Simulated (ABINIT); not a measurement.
## Be2C (Fm-3m): G0W0 with ABINIT, start to end

How does a plane-wave GW calculation on Be2C (Fm-3m) run from the first input to the gap?

Method: PBE and many-body steps on it, plane waves, in ABINIT 10.8.3.

The database entry behind the starting cell differs from later determinations by our own check (0.1 to 0.3 % short, probably kX units), so it need not match the best structure at ambient conditions.

## 1. The starting structure

It takes space group Fm-3m (No. 225, cubic). Conventional cell: a = 4.330 Å, b = 4.330 Å, c = 4.330 Å, α = 90.00°, β = 90.00°, γ = 90.00°. Nearest to Be lie 4 C at 1.87 Å. Nearest to C lie 8 Be at 1.87 Å. Farther neighbours are not listed.

The cell and positions come from the Crystallography Open Database and are kept as given unless a step says otherwise.

## 2. Ground state

This step: ABINIT 10.8.3; DFT, PBE, plane waves, norm-conserving pseudopotentials.

The ground-state density comes first.

Input file run.abi:

```
acell 3*1.0 Angstrom
rprim 
  -0.000000000000 2.165000000000 2.165000000000
  2.165000000000 0.000000000000 2.165000000000
  2.165000000000 2.165000000000 -0.000000000000
ntypat 2
znucl 4 6
natom 3
typat 1 1 2
xred 
  0.250000000000 0.250000000000 0.250000000000
  0.750000000000 0.750000000000 0.750000000000
  0.000000000000 0.000000000000 0.000000000000
pp_dirpath "pseudos"
pseudos "Be.upf, C.upf"
ecut 38
ngkpt 8 8 8
nshiftk 1
shiftk 0 0 0
kptopt 1
chksymbreak 0
nband 11
occopt 1
tolvrs 1e-10
nstep 60
prtwf 0
optforces 0
optstress 0
indata_prefix "in"
outdata_prefix "out"
tmpdata_prefix "tmp"
```

Run with:

```console
> OMP_NUM_THREADS=1 mpirun -n 4 abinit run.abi > log
```

Numbers of over 12 decimals in the logs are rounded to 6 here.

What it wrote:

```text
.Version 10.8.3 of ABINIT. v10.8.2 released Aug 2026.

 Symmetries : space group Fm -3 m (#225); Bravais cF (face-center cubic)
================================================================================
 Values of the parameters that define the memory need of the present run
     intxc =       0    ionmov =       0      iscf =       7    lmnmax =       4
     lnmax =       4     mgfft =      36  mpssoang =       2    mqgrid =    3001
     natom =       3  nloc_mem =       1    nspden =       1   nspinor =       1
    nsppol =       1      nsym =      48    n1xccc =    2501    ntypat =       2
    occopt =       1   xclevel =       2
-    mband =          11        mffmem =           1         mkmem =           8
       mpw =        1543          nfft =       46656          nkpt =          29
================================================================================
  Rough estimation (10% accuracy) of disk space for files :
================================================================================

--------------------------------------------------------------------------------
------------- Echo of variables that govern the present computation ------------
--------------------------------------------------------------------------------
 -outvars: echo values of preprocessed input variables --------
            acell      1.8897261259E+00  1.8897261259E+00  1.8897261259E+00 Bohr

      chksymbreak           0
             ecut      3.80000000E+01 Hartree
-          fftalg         312

              ixc     -101130
              kpt      0.00000000E+00  0.00000000E+00  0.00000000E+00
                       1.25000000E-01  0.00000000E+00  0.00000000E+00
                       2.50000000E-01  0.00000000E+00  0.00000000E+00
                       3.75000000E-01  0.00000000E+00  0.00000000E+00
                       5.00000000E-01  0.00000000E+00  0.00000000E+00
                       1.25000000E-01  1.25000000E-01  0.00000000E+00
                       2.50000000E-01  1.25000000E-01  0.00000000E+00
                       3.75000000E-01  1.25000000E-01  0.00000000E+00
                       5.00000000E-01  1.25000000E-01  0.00000000E+00
   [... 18 further rows ...]
                      -3.75000000E-01  5.00000000E-01  1.25000000E-01
                      -2.50000000E-01  5.00000000E-01  2.50000000E-01
         kptrlatt        8    0    0      0    8    0      0    0    8
          kptrlen      4.62872898E+01
P           mkmem           8
            natom           3
            nband          11
            ngfft          36      36      36
             nkpt          29
            nstep          60
             nsym          48
           ntypat           2
              occ      2.000000  2.000000  2.000000  2.000000  2.000000  2.000000
                       0.000000  0.000000  0.000000  0.000000  0.000000
        optforces           0
        optstress           0
            prtwf           0
            rprim     -0.0000000000E+00  2.1650000000E+00  2.1650000000E+00
[...]
spgroup         225

           tolvrs      1.00000000E-10

             xred      2.5000000000E-01  2.5000000000E-01  2.5000000000E-01
[...]
znucl        4.00000    6.00000

================================================================================

 chkinp: Checking input parameters for consistency.

================================================================================
== DATASET  1 ==================================================================
-   mpi_nproc: 4, omp_nthreads: 1 (-1 if OMP is not activated)

--- !DatasetInfo
iteration_state: {dtset: 1, }
dimensions: {natom: 3, nkpt: 29, mband: 11, nsppol: 1, nspinor: 1, nspden: 1, mpw: 1543, }
cutoff_energies: {ecut:  38.0, pawecutdg:  -1.0, }
electrons: {nelect:   1.20000000E+01, charge:   0.00000000E+00, occopt:   1.00000000E+00, tsmear:   1.00000000E-02, }

 Real(R)+Recip(G) space primitive vectors, cartesian coordinates (Bohr,Bohr^-1):
 R(1)=  0.0000000  4.0912571  4.0912571  G(1)= -0.1222118  0.1222118  0.1222118
 R(2)=  4.0912571  0.0000000  4.0912571  G(2)=  0.1222118 -0.1222118  0.1222118
 R(3)=  4.0912571  4.0912571  0.0000000  G(3)=  0.1222118  0.1222118 -0.1222118
 Unit cell volume ucvol=  1.3696207E+02 bohr^3
 Angles (23,13,12)=  6.00000000E+01  6.00000000E+01  6.00000000E+01 degrees

 getcut: wavevector=  0.0000  0.0000  0.0000  ngfft=  36  36  36
         ecut(hartree)=     38.000   => boxcut(ratio)=   2.24220

 getcut : COMMENT -
  Note that boxcut > 2.2 ; recall that boxcut=Gcut(box)/Gcut(sphere) = 2
  is sufficient for exact treatment of convolution.
  Such a large boxcut is a waste : you could raise ecut
  e.g. ecut=   47.760760 Hartrees makes boxcut=2

--- Pseudopotential description ------------------------------------------------
- Be Generated using ONCVPSP code by D. R. Hamann
-  4.00000   4.00000  171031                  znucl, zion, pspdat
12 -101130 1 -1 1358                          pspcod,pspxc,lmax,lloc,mmax
     nproj     2     2
  pspatm : epsatm=    3.09777737
         --- l  ekb(1:nproj) -->
[...]
pspatm: atomic psp has been read  and splines computed

- C Generated using ONCVPSP code by D. R. Hamann
-  6.00000   4.00000  171031                  znucl, zion, pspdat
12 -101130 1 -1 1248                          pspcod,pspxc,lmax,lloc,mmax
     nproj     2     2
  pspatm : epsatm=    4.31346680
         --- l  ekb(1:nproj) -->
[...]
pspatm: atomic psp has been read  and splines computed

   1.26108258E+02                                ecore*ucvol(ha*bohr**3)
--------------------------------------------------------------------------------

_setup2: Arith. and geom. avg. npw (full set) are    1532.420    1532.402

================================================================================

--- !BeginCycle
iteration_state: {dtset: 1, }
solver: {iscf: 7, nstep: 60, nline: 4, wfoptalg: 0, }
tolerances: {tolvrs: 1.00E-10, }

     iter   Etot(hartree)      deltaE(h)  residm     vres2
 ETOT  1  -33.876327774370    -3.388E+01 1.415E-01 2.865E+02
 ETOT  2  -33.937921839514    -6.159E-02 3.205E-03 1.188E+02
 ETOT  3  -33.958810417931    -2.089E-02 2.752E-02 2.634E-01
 ETOT  4  -33.958859486374    -4.907E-05 1.546E-03 5.140E-03
 ETOT  5  -33.958859744607    -2.582E-07 5.796E-04 1.305E-04
 ETOT  6  -33.958859755114    -1.051E-08 1.151E-03 9.206E-07
 ETOT  7  -33.958859755225    -1.108E-10 1.842E-04 3.145E-08
 ETOT  8  -33.958859755230    -4.881E-12 4.699E-04 2.212E-10
 ETOT  9  -33.958859755229     4.405E-13 5.593E-05 4.791E-13

 At SCF step    9       vres2   =  4.79E-13 < tolvrs=  1.00E-10 =>converged.

--- !ResultsGS
iteration_state: {dtset: 1, }
comment   : Summary of ground state results
lattice_vectors:
- [ -0.0000000,   4.0912571,   4.0912571, ]
- [  4.0912571,   0.0000000,   4.0912571, ]
- [  4.0912571,   4.0912571,  -0.0000000, ]
lattice_lengths: [   5.78591,    5.78591,    5.78591, ]
lattice_angles: [ 60.000,  60.000,  60.000, ] # degrees, (23, 13, 12)
lattice_volume:   1.3696207E+02
convergence: {deltae:  4.405E-13, res2:  4.791E-13, residm:  5.593E-05, diffor:  0.000E+00, }
etotal    :  -3.39588598E+01
entropy   :   0.00000000E+00
fermie    :   2.94541807E-01
cartesian_stress_tensor: null
pressure_GPa: null
xred      :
- [  2.5000E-01,   2.5000E-01,   2.5000E-01, Be]
- [  7.5000E-01,   7.5000E-01,   7.5000E-01, Be]
- [  0.0000E+00,   0.0000E+00,   0.0000E+00,  C]
cartesian_forces: null
force_length_stats: {min: null, max: null, mean: null, }

 Integrated electronic density in atomic spheres:
 ------------------------------------------------
 Atom  Sphere_radius  Integrated_density
[...]
3        2.00000          4.16436411
================================================================================

 ----iterations are completed or convergence reached----

 Mean square residual over all n,k,spin=   21.774E-08; max=  55.930E-06
 reduced coordinates (array xred) for    3 atoms
       0.250000000000      0.250000000000      0.250000000000
       0.750000000000      0.750000000000      0.750000000000
       0.000000000000      0.000000000000      0.000000000000
 rms dE/dt=  0.0000E+00; max dE/dt=  0.0000E+00; dE/dt below (all hartree)
    1       0.000000000000      0.000000000000      0.000000000000
    2       0.000000000000      0.000000000000      0.000000000000
    3       0.000000000000      0.000000000000      0.000000000000

 cartesian coordinates (angstrom) at end:
    1      1.082500     1.082500     1.082500
    2      3.247500     3.247500     3.247500
    3      0.000000     0.000000     0.000000
 length scales=  1.889726125908  1.889726125908  1.889726125908 bohr
              =  1.000000000000  1.000000000000  1.000000000000 angstroms
 prteigrs : about to open file out_EIG
 Fermi (or HOMO) energy (hartree) =   0.29454   Average Vxc (hartree)=  -0.43701
 Eigenvalues (hartree) for nkpt=  29  k points:
 kpt#   1, nband= 11, wtk=  0.00195, kpt=  0.0000  0.0000  0.0000 (reduced coord)
  -3.36647   -3.36509   -0.25755    0.29454    0.29454    0.29454    0.44785    0.44785
   0.44785    0.54267    0.77960
 prteigrs : prtvol=0 or 1, do not print more k-points.

--- !EnergyTerms
iteration_state     : {dtset: 1, }
comment             : Components of total free energy in Hartree
kinetic             :  2.17259449550185E+01
hartree             :  4.81700641308821E+00
xc                  : -7.11266703448483E+00
Ewald energy        : -1.87148307518266E+01
psp_core            :  9.20753181585837E-01
local_psp           : -1.75604525481345E+01
non_local_psp       : -1.80346139704760E+01
total_energy        : -3.39588597552294E+01
total_energy_eV     : -9.24067649272648E+02
band_energy         : -1.29967872574003E+01

== END DATASET(S) ==============================================================
================================================================================

 -outvars: echo values of variables after computation  --------
           etotal     -3.3958859755E+01
            nband          11
             nkpt          29
          spgroup         225
 [... the other variables as echoed above ...]

 Calculation completed.
```

Elapsed: 9.3 s, on 4 MPI ranks of Arm Neoverse N1, shared host; peak memory 0.29 GiB.

Numbers from this step:

- total energy: -924.0676 eV
- gap: 1.174 eV
- k of the valence top: 0, 0, 0
- k of the conduction bottom: 0.5, 0.5, 0
- least direct gap: 4.172 eV

The gap is indirect, with the least direct gap 3.00 eV higher.

(Continued in part 2 of 3.)

[Paths, hosts, dates, memory and timing lines, banners, echoed tables and standing remarks are left out of the program output.]

[Logs are printed without paths, hosts, clocks, repeated set-up lines and the standing remarks that a program may print on its own settings, such as how far it seeks lower states.]

[Runs of the session that timed out or met a known fault of the program may be left out.]

[Hosts, paths, dates, database ids (printed as entryN), source tags and the programs' standing remarks are cut or masked in the printed files.]

[G0W0 gaps are taken among the corrected bands and points alone; a level outside them can change the order at an edge.]

[Where the unnamed code stands beside ABINIT at settings called matched, ABINIT's density can come from a denser mesh and the files from another edition; pairs whose starting gaps differed by over 0.03 eV were left out, so agreement reads better than it is.]
